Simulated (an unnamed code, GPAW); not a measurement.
# How ZnH2S2 (model structure) absorbs and reflects light, part 2 of 3

Wanted: where ZnH2S2 (model structure) starts to absorb, how strongly, and its refractive index. The structure is a model built here, which may or may not match a known phase. It was built so: All Mn replaced by Zn and O replaced by S in the P-3m1 structure of MnH2O2. The cell is first relaxed with the unnamed code.

GPAW 26.7.0; DFT, revPBE, plane-wave PAW (GPAW data sets), scalar-relativistic, RPA, optical limit.

So far: Starting point; Relaxation.

## Step 3: Ground state

First the ground state: is it a metal or has it a gap?

This step: DFT, revPBE, plane-wave PAW (GPAW data sets), scalar-relativistic, ground state (GPAW 26.7.0).

Contents of gs.py:

```python
from ase import Atoms
from ase.dft.bandgap import bandgap
from gpaw import GPAW, PW, FermiDirac

atoms = Atoms(['Zn', 'S', 'S', 'H', 'H'],
              cell=[[3.948684569489, 0.000000002972, 0.000000000000],
                    [-1.974342287319, 3.419661147223, 0.000000000000],
                    [0.000000000000, 0.000000000000, 7.745787753500]],
              scaled_positions=[[1.000000000000, 1.000000000000, 1.000000000000],
                                [0.666666666667, 0.333333333333, 0.844525607400],
                                [0.333333333333, 0.666666666667, 0.155474392600],
                                [0.666666666667, 0.333333333333, 0.669591902000],
                                [0.333333333333, 0.666666666667, 0.330408098000]],
              pbc=[True, True, True])
atoms.calc = GPAW(mode=PW(450), xc='revPBE', kpts={'size': (7, 7, 3), 'gamma': True},
                  occupations=FermiDirac(0.05), maxiter=150, txt='gs.txt')
print('energy (eV)', atoms.get_potential_energy())
print('Fermi level (eV)', atoms.calc.get_fermi_level())
print('valence electrons', atoms.calc.get_number_of_electrons())
print('gap (eV)', bandgap(atoms.calc, output=None)[0])
print('direct gap (eV)', bandgap(atoms.calc, direct=True, output=None)[0])
atoms.calc.write('gs.gpw')
```

Launch:

```
$ OMP_NUM_THREADS=1 python gs.py
```

Numbers of over 12 decimals in the logs are rounded to 6 here.

What it wrote:

```text
__  _  _
 | _ |_)|_||  |
 |__||  | ||/\| - 26.7.0

Versions:
  Python: 3.12.14
  ASE:    3.29.0
  Numpy:  2.5.5
  Scipy:  1.18.1
  Libxc:  7.0.0

Input parameters:
  mode=PW(ecut=450.000000),
  kpts=MonkhorstPack(size=(7, 7, 3), gamma=True),
  maxiter=150,
  occupations=Occupations(name='fermi-dirac', width=0.05, fixmagmom=False),
  xc=XC(name='revPBE')

Diagonalizing LCAO Hamiltonian
Converting LCAO to pw mode

              Zn

            S
            H

        H

        S

Atoms  # Å, Bohr magnetons
|   | symbol |         x |        y |        z |    initial magnetic moments |
| 0 |     Zn |  1.974342 | 3.419661 | 7.745788 | ( 0.0000,  0.0000,  0.0000) |
| 1 |      S |  1.974342 | 1.139887 | 6.541516 | ( 0.0000,  0.0000,  0.0000) |
| 2 |      S | -0.000000 | 2.279774 | 1.204272 | ( 0.0000,  0.0000,  0.0000) |
| 3 |      H |  1.974342 | 1.139887 | 5.186517 | ( 0.0000,  0.0000,  0.0000) |
| 4 |      H | -0.000000 | 2.279774 | 2.559271 | ( 0.0000,  0.0000,  0.0000) |

Unit cell  # Å
| periodic |         x |        y |        z |  lengths |     angles |
|      yes |  3.948685 | 0.000000 | 0.000000 | 3.948685 |  90.000000 |
|      yes | -1.974342 | 3.419661 | 0.000000 | 3.948685 |  90.000000 |
|      yes |  0.000000 | 0.000000 | 7.745788 | 7.745788 | 120.000000 |

Number of symmetries: 12
Symmetry operations  # r_c * U_cc + t_c -> r_c
|    | kind |            matrix            |
|  0 |  σ   |  1, 1, 0,  0,-1, 0,  0, 0, 1 |
|  1 |  S6  |  1, 1, 0, -1, 0, 0,  0, 0,-1 |
|  2 |  E   |  1, 0, 0,  0, 1, 0,  0, 0, 1 |
|  3 |  C2  |  1, 0, 0, -1,-1, 0,  0, 0,-1 |
|  4 |  C2  |  0, 1, 0,  1, 0, 0,  0, 0,-1 |
|  5 |  C3  |  0, 1, 0, -1,-1, 0,  0, 0, 1 |
|  6 |  S6  |  0,-1, 0,  1, 1, 0,  0, 0,-1 |
|  7 |  σ   |  0,-1, 0, -1, 0, 0,  0, 0, 1 |
|  8 |  σ   | -1, 0, 0,  1, 1, 0,  0, 0, 1 |
|  9 |  i   | -1, 0, 0,  0,-1, 0,  0, 0,-1 |
| 10 |  C3  | -1,-1, 0,  1, 0, 0,  0, 0, 1 |
| 11 |  C2  | -1,-1, 0,  0, 1, 0,  0, 0,-1 |

BZ-sampling:
  Number of BZ points: 147
  Number of IBZ points: 20

  Monkhorst-Pack size: [7, 7, 3]
  Monkhorst-Pack shift: [0, 0, 0]

K-points  # in reciprocal-cell coordinates
|     |                                coordinates |     weight |
|   0 | (  0.00000000,   0.00000000,   0.00000000) | 0.00680272 |
|   1 | (  0.00000000,   0.00000000,   0.33333333) | 0.01360544 |
|   2 | (  0.14285714,   0.00000000,  -0.33333333) | 0.04081633 |
|   3 | (  0.14285714,   0.00000000,   0.00000000) | 0.04081633 |
|   4 | (  0.14285714,   0.00000000,   0.33333333) | 0.04081633 |
|   5 | (  0.28571429,  -0.14285714,   0.00000000) | 0.04081633 |
|   6 | (  0.28571429,  -0.14285714,   0.33333333) | 0.08163265 |
|   7 | (  0.28571429,   0.00000000,  -0.33333333) | 0.04081633 |
|   8 | (  0.28571429,   0.00000000,   0.00000000) | 0.04081633 |
|   9 | (  0.28571429,   0.00000000,   0.33333333) | 0.04081633 |
| ... |                                            |            |
|  19 | (  0.42857143,   0.42857143,   0.33333333) | 0.08163265 |

Plane wave coefficients: 2288
Cutoff: 450.000000 eV

Spin-components: 1 (collinear spins)
Bands:           19
Projectors:      22
Spin-degeneracy: 2
Datatype:        complex128

Parallelization:
  kpt:    1
  domain: 1
  band:   1

Density:
  Valence electrons: 26.0
  Components: 1
  Grid points: [20 20 40]
  Charge: 0.0  # |e|

Potential:
  Grid points: [20 20 40]

species:
  Zn:
    name:    Zinc
    id:
    Z:       30.0
    valence: 12
    core:    18
    charge:  0.0  # [|e|]
    compensation charges:
      type: gauss
      rc: 0.37  # [Å]
      lmax: 2
    cutoffs:
      filter: 2.14  # [Å]
      core: 2.28  # [Å]
    projectors
    | kind |    occ | energy [eV] | rcut [Å] |
    |   4s |  2.000 |      -5.896 |    1.286 |
    |   4p |  0.000 |      -1.089 |    1.270 |
    |   3d | 10.000 |     -10.079 |    1.180 |
    |    s |        |      21.315 |    1.286 |
    |    p |        |      26.122 |    1.270 |
    |    d |        |      17.133 |    1.180 |

    Using partial waves for Zn as LCAO basis

  S:
    name:    Sulfur
    id:
    Z:       16.0
    valence: 6
    core:    10
    charge:  0.0  # [|e|]
    compensation charges:
      type: gauss
      rc: 0.24  # [Å]
      lmax: 2
    cutoffs:
      filter: 1.77  # [Å]
      core: 1.66  # [Å]
    projectors
    | kind |    occ | energy [eV] | rcut [Å] |
    |   3s |  2.000 |     -17.230 |    0.974 |
    |   3p |  4.000 |      -6.978 |    0.979 |
    |    s |        |       9.981 |    0.974 |
    |    p |        |      20.234 |    0.979 |
    |    d |        |       0.000 |    0.900 |

    Using partial waves for S as LCAO basis

  H:
    name:    Hydrogen
    id:
    Z:       1.0
    valence: 1
    core:    0
    charge:  0.0  # [|e|]
    compensation charges:
      type: gauss
      rc: 0.15  # [Å]
      lmax: 2
    cutoffs:
      filter: 0.85  # [Å]
      core: 0.53  # [Å]
    projectors
    | kind |    occ | energy [eV] | rcut [Å] |
    |   1s |  1.000 |      -6.547 |    0.476 |
    |    s |        |      20.664 |    0.476 |
    |    p |        |       0.000 |    0.476 |

    Using partial waves for H as LCAO basis

Reference energy: -70611.577839  # eV

eigensolver:
  PPCG
  Converge bands: occupied
  niter=2

density mixing:
  MSR1-Mixer
  Pratt-step length: 0.05
  Maximum mixing coefficient: 0.75
  Old densities: 10
  SVD Regularization: 0.005
  Good broyden scale: 1.0
  Trust region scale: 1.0
  Backstep threshold: 4.0
  History deletion threshold: 6.0
  Fourier metric: weight=20.0, sigma=0.015

occupation numbers:
  Fermi-Dirac:
    width: 0.0500  # eV

poisson solver:
  ecut: 3600.000000  # eV

xc functional:
  name: revPBE with 2 nearest neighbor stencil

convergence criteria:
- Maximum [total energy] change in last 3 cyles: 0.0005 eV / valence electron
- Maximum integral of absolute [dens]ity change: 0.0001 electrons / valence electron
- Maximum integral of absolute [eigenst]ate change: 4e-08 eV^2 / valence electron
maximum number of iterations: 150

SCF iterations
|iter     |      energy | eigst |  dens |
|iter:   1||  -17.164479 | +0.45 |       |
|iter:   2||  -17.066408 | -0.99 | -1.03 |
|iter:   3||  -16.470313 | -0.53 | -1.06 |
|iter:   4||  -16.431614 | -1.77 | -1.58 |
|iter:   5||  -16.414615 | -2.80 | -1.89 |
|iter:   6||  -16.415506 | -3.80 | -2.30 |
|iter:   7||  -16.415572c| -4.37 | -2.91 |
|iter:   8||  -16.415596c| -5.15 | -3.24 |
|iter:   9||  -16.415598c| -5.43 | -3.87 |
|iter:  10||  -16.415598c| -6.31 | -4.52c|
|iter:  11||  -16.415598c| -7.80c| -5.23c|

Converged in 11 steps
Energy contributions relative to reference atoms: (reference = -70611.577839)

Energy contributions:
  Kinetic:          23.536220
  Coulomb:         -23.291696
  Zero:              0.062513
  External:          0.000000
  Xc:              -16.722634
  Entropy:          -0.000000
  Spinorbit:         0.000000
  ----------------------------
  Free energy:     -16.415598
  Extrapolated:    -16.415598

dipole moment: (3.663527, 6.345415, -14.372837)  # |e|*Ang

Fermi level: 1.647
Eigenvalues  # (at kpt = [0.000, 0.000, 0.000])
| band index |      eig [eV] | occ [0-2] |
|          0 |       -12.651 |     2.000 |
|        ... |               |           |
|          5 |        -5.053 |     2.000 |
|          6 |        -5.053 |     2.000 |
|          7 |        -4.761 |     2.000 |
|          8 |        -3.353 |     2.000 |
|          9 |         0.028 |     2.000 |
|         10 |         0.028 |     2.000 |
|         11 |         0.172 |     2.000 |
|         12 |         0.172 |     2.000 |
|         13 |         2.766 |     0.000 |
|         14 |         4.312 |     0.000 |
|         15 |         5.222 |     0.000 |
|         16 |         7.192 |     0.000 |
|         17 |         7.192 |     0.000 |
|         18 |         7.748 |     0.000 |

Gap: 2.249 eV
Transition (v -> c):
  (s=0, k=8, n=12, [0.29, 0.00, 0.00]) -> (s=0, k=0, n=13, [0.00, 0.00, 0.00])
Direct/indirect transitions are different
Direct gap: 2.594 eV
Transition at: (s=0, k=0, n=12, [0.00, 0.00, 0.00])

--- standard output ---
energy (eV) -16.415598
Fermi level (eV) 1.647435
valence electrons 26.0
gap (eV) 2.248504
direct gap (eV) 2.593832
```

This step gave:

* energy: -16.42 eV
* Fermi energy: 1.647 eV
* gap on the k-mesh: 2.249 eV
* direct gap on the mesh: 2.594 eV
* electrons: 26

There is a gap, 2.25 eV on this mesh (points off the mesh can give less), so no carriers' term is needed.

## Step 4: Bands for the response

The response needs many more empty bands than the density does.

This step: DFT, revPBE, plane-wave PAW (GPAW data sets), scalar-relativistic, bands at fixed density (GPAW 26.7.0).

Contents of nscf.py:

```python
from ase.dft.bandgap import bandgap
from gpaw import GPAW, FermiDirac

calc = GPAW('gs.gpw').fixed_density(kpts={'size': (12, 12, 6), 'gamma': True}, nbands=54, convergence={'bands': 48},
                                    occupations=FermiDirac(0.001), txt='nscf.txt')
print('gap (eV)', bandgap(calc, output=None)[0])
print('direct gap (eV)', bandgap(calc, direct=True, output=None)[0])
print('top band over the Fermi level (eV)', min(calc.get_eigenvalues(kpt=k)[47] for k in range(len(calc.get_ibz_k_points()))) - calc.get_fermi_level())
calc.write('full.gpw', mode='all')
```

Launch:

```
$ OMP_NUM_THREADS=1 python nscf.py
```

What it wrote:

```text
Diagonalizing LCAO Hamiltonian
Converting LCAO to pw mode
convergence criteria:
- Maximum integral of absolute [eigenst]ate change: 4e-08 eV^2 / valence electron
maximum number of iterations: 150

SCF iterations
|iter     |      energy | eigst |  dens |
|iter:   1||             | +3.84 |       |
|iter:   2||             | +2.56 |       |
|iter:   3||             | +2.02 |       |
|iter:   4||             | +1.22 |       |
|iter:   5||             | +0.75 |       |
|iter:   6||             | -0.22 |       |
|iter:   7||             | -0.85 |       |
|iter:   8||             | -1.81 |       |
|iter:   9||             | -2.49 |       |
|iter:  10||             | -3.40 |       |
|iter:  11||             | -4.13 |       |
|iter:  12||             | -4.98 |       |
|iter:  13||             | -5.76 |       |
|iter:  14||             | -6.73 |       |
|iter:  15||             | -7.30 |       |
|iter:  16||             | -8.06c|       |
SCF steps: 16
  __  _  _
 | _ |_)|_||  |
 |__||  | ||/\| - 26.7.0

Versions:
  Python: 3.12.14
  ASE:    3.29.0
  Numpy:  2.5.5
  Scipy:  1.18.1
  Libxc:  7.0.0

Input parameters:
  mode=PW(ecut=450.000000),
  convergence={'bands': 48},
  gpts=array([20, 20, 40]),
  kpts=MonkhorstPack(size=(12, 12, 6), gamma=True),
  maxiter=150,
  nbands=54,
  occupations=Occupations(name='fermi-dirac', width=0.001, fixmagmom=False),
  parallel={},
  xc=XC(name='revPBE')

--- standard output ---
gap (eV) 2.248311
direct gap (eV) 2.593832
top band over the Fermi level (eV) 23.224107
```

Read-outs, printed or worked out from the files:

- gap on the k-mesh: 2.248 eV

## Step 5: Dielectric function, RPA

Transitions between filled and empty bands, summed over the zone, give the optical response, so mesh, band count and broadening shape it.

The induced potential is part of this response.

This step: DFT, revPBE, plane-wave PAW (GPAW data sets), scalar-relativistic, RPA, optical limit (GPAW 26.7.0).

Contents of df.py:

```python
from gpaw.response.df import DielectricFunction

df = DielectricFunction('full.gpw', frequencies={'type': 'nonlinear', 'domega0': 0.03, 'omega2': 8},
                        ecut=50,
                        eta=0.2,
                        nbands=48,
                        txt='df.txt')
for direction in ['x', 'z']:
    df.get_dielectric_function(xc='RPA', direction=direction, filename=f'df_{direction}.csv')
```

Launch:

```
$ OMP_NUM_THREADS=1 python df.py
```

What it wrote:

```text
Using integrator: PointIntegrator
NonLinearFrequencyDescriptor(from 0.000 to 40.239 eV, 436 points)
Nonperiodic BCs:  [False False False]
Using integrator: PointIntegrator
NonLinearFrequencyDescriptor(from 0.000 to 40.239 eV, 436 points)
Nonperiodic BCs:  [False False False]

Calculating chi0 body with:
    Ground state adapter containing:
    Number of spins: 1
    Number of kpoints: 864
    Number of irreducible kpoints: 100
    Number of completely occupied states: 13
    Number of partially occupied states: 13

    Linear response parametrization:
    q_c: [0.0, 0.0, 0.0]
    Number of frequency points: 436
    Planewave cutoff: 50.0
    Number of bands: 48
    Number of planewaves: 81
    Broadening (eta): 0.2

Integrating chi0 body.

Symmetries of q_c:
    Direct symmetries (Uq -> q): 12
    Indirect symmetries (TUq -> q): 0
In total 12 allowed symmetries.

100 groups of equivalent kpoints. 88.425926% reduction.

Integral kind: spectral function

Calculating chi0 optical extensions with:
    Ground state adapter containing:
    Number of spins: 1
    Number of kpoints: 864
    Number of irreducible kpoints: 100
    Number of completely occupied states: 13
    Number of partially occupied states: 13

    Linear response parametrization:
    Number of frequency points: 436
    Planewave cutoff: 50.0
    Number of bands: 48
    Number of planewaves: 81
    Broadening (eta): 0.2
Integrating chi0 head and wings.

Symmetries of q_c:
    Direct symmetries (Uq -> q): 12
    Indirect symmetries (TUq -> q): 0
In total 12 allowed symmetries.

100 groups of equivalent kpoints. 88.425926% reduction.

Integral kind: spectral function wings
```

This step gave:

- electronic dielectric constant ε∞, mean over x, y and z (by symmetry where fewer were run): 3.291
- main peak of Im epsilon, first axis: 5.318 eV
- centre of weight of the strongest loss peak in the window: 15.89 eV

Some rows of df_x.csv (energy; Re and Im without local fields; Re and Im with them):

```text
0.000000, 4.159705, -0.000000, 3.753500, -0.000000
0.555532, 4.191915, 0.023782, 3.782531, 0.021465
1.143969, 4.303984, 0.054915, 3.883949, 0.049897
1.768324, 4.546941, 0.109887, 4.106128, 0.101424
2.431988, 5.095465, 0.309764, 4.619514, 0.297505
3.138794, 5.577359, 1.199458, 5.031987, 1.194412
3.893091, 5.799705, 1.905368, 4.979595, 1.876138
4.699832, 6.035074, 3.950105, 4.821006, 3.385131
5.564682, 1.406524, 4.912693, 1.386600, 4.339540
6.494155, 2.539592, 4.240236, 2.035512, 3.266340
7.495775, 0.420753, 3.191949, 0.508804, 2.679962
8.578281, 0.191337, 2.761182, 0.337703, 2.255728
9.751884, 0.084960, 2.356898, 0.317392, 1.774097
11.028587, -0.182543, 1.666420, 0.102786, 1.396969
12.422601, 0.006034, 1.423047, 0.351095, 1.090009
13.950874, -0.292488, 1.016641, 0.189010, 0.963265
15.633783, 0.108544, 0.569560, 0.316995, 0.525931
17.496047, 0.224881, 0.394132, 0.488187, 0.474908
19.567954, 0.328757, 0.267228, 0.533806, 0.377163
21.887015, 0.485873, 0.158875, 0.607666, 0.276006
```

(Part 2 of 3 ends here.)

[Machine, clock and banner lines and Python warnings are left out of the logs.]

[Logs are printed without paths, hosts, clocks, repeated set-up lines and the standing remarks that a program may print on its own settings, such as how far it seeks lower states.]

[Hosts, paths, dates, database ids (printed as entryN), source tags and the programs' standing remarks are cut or masked in the printed files.]
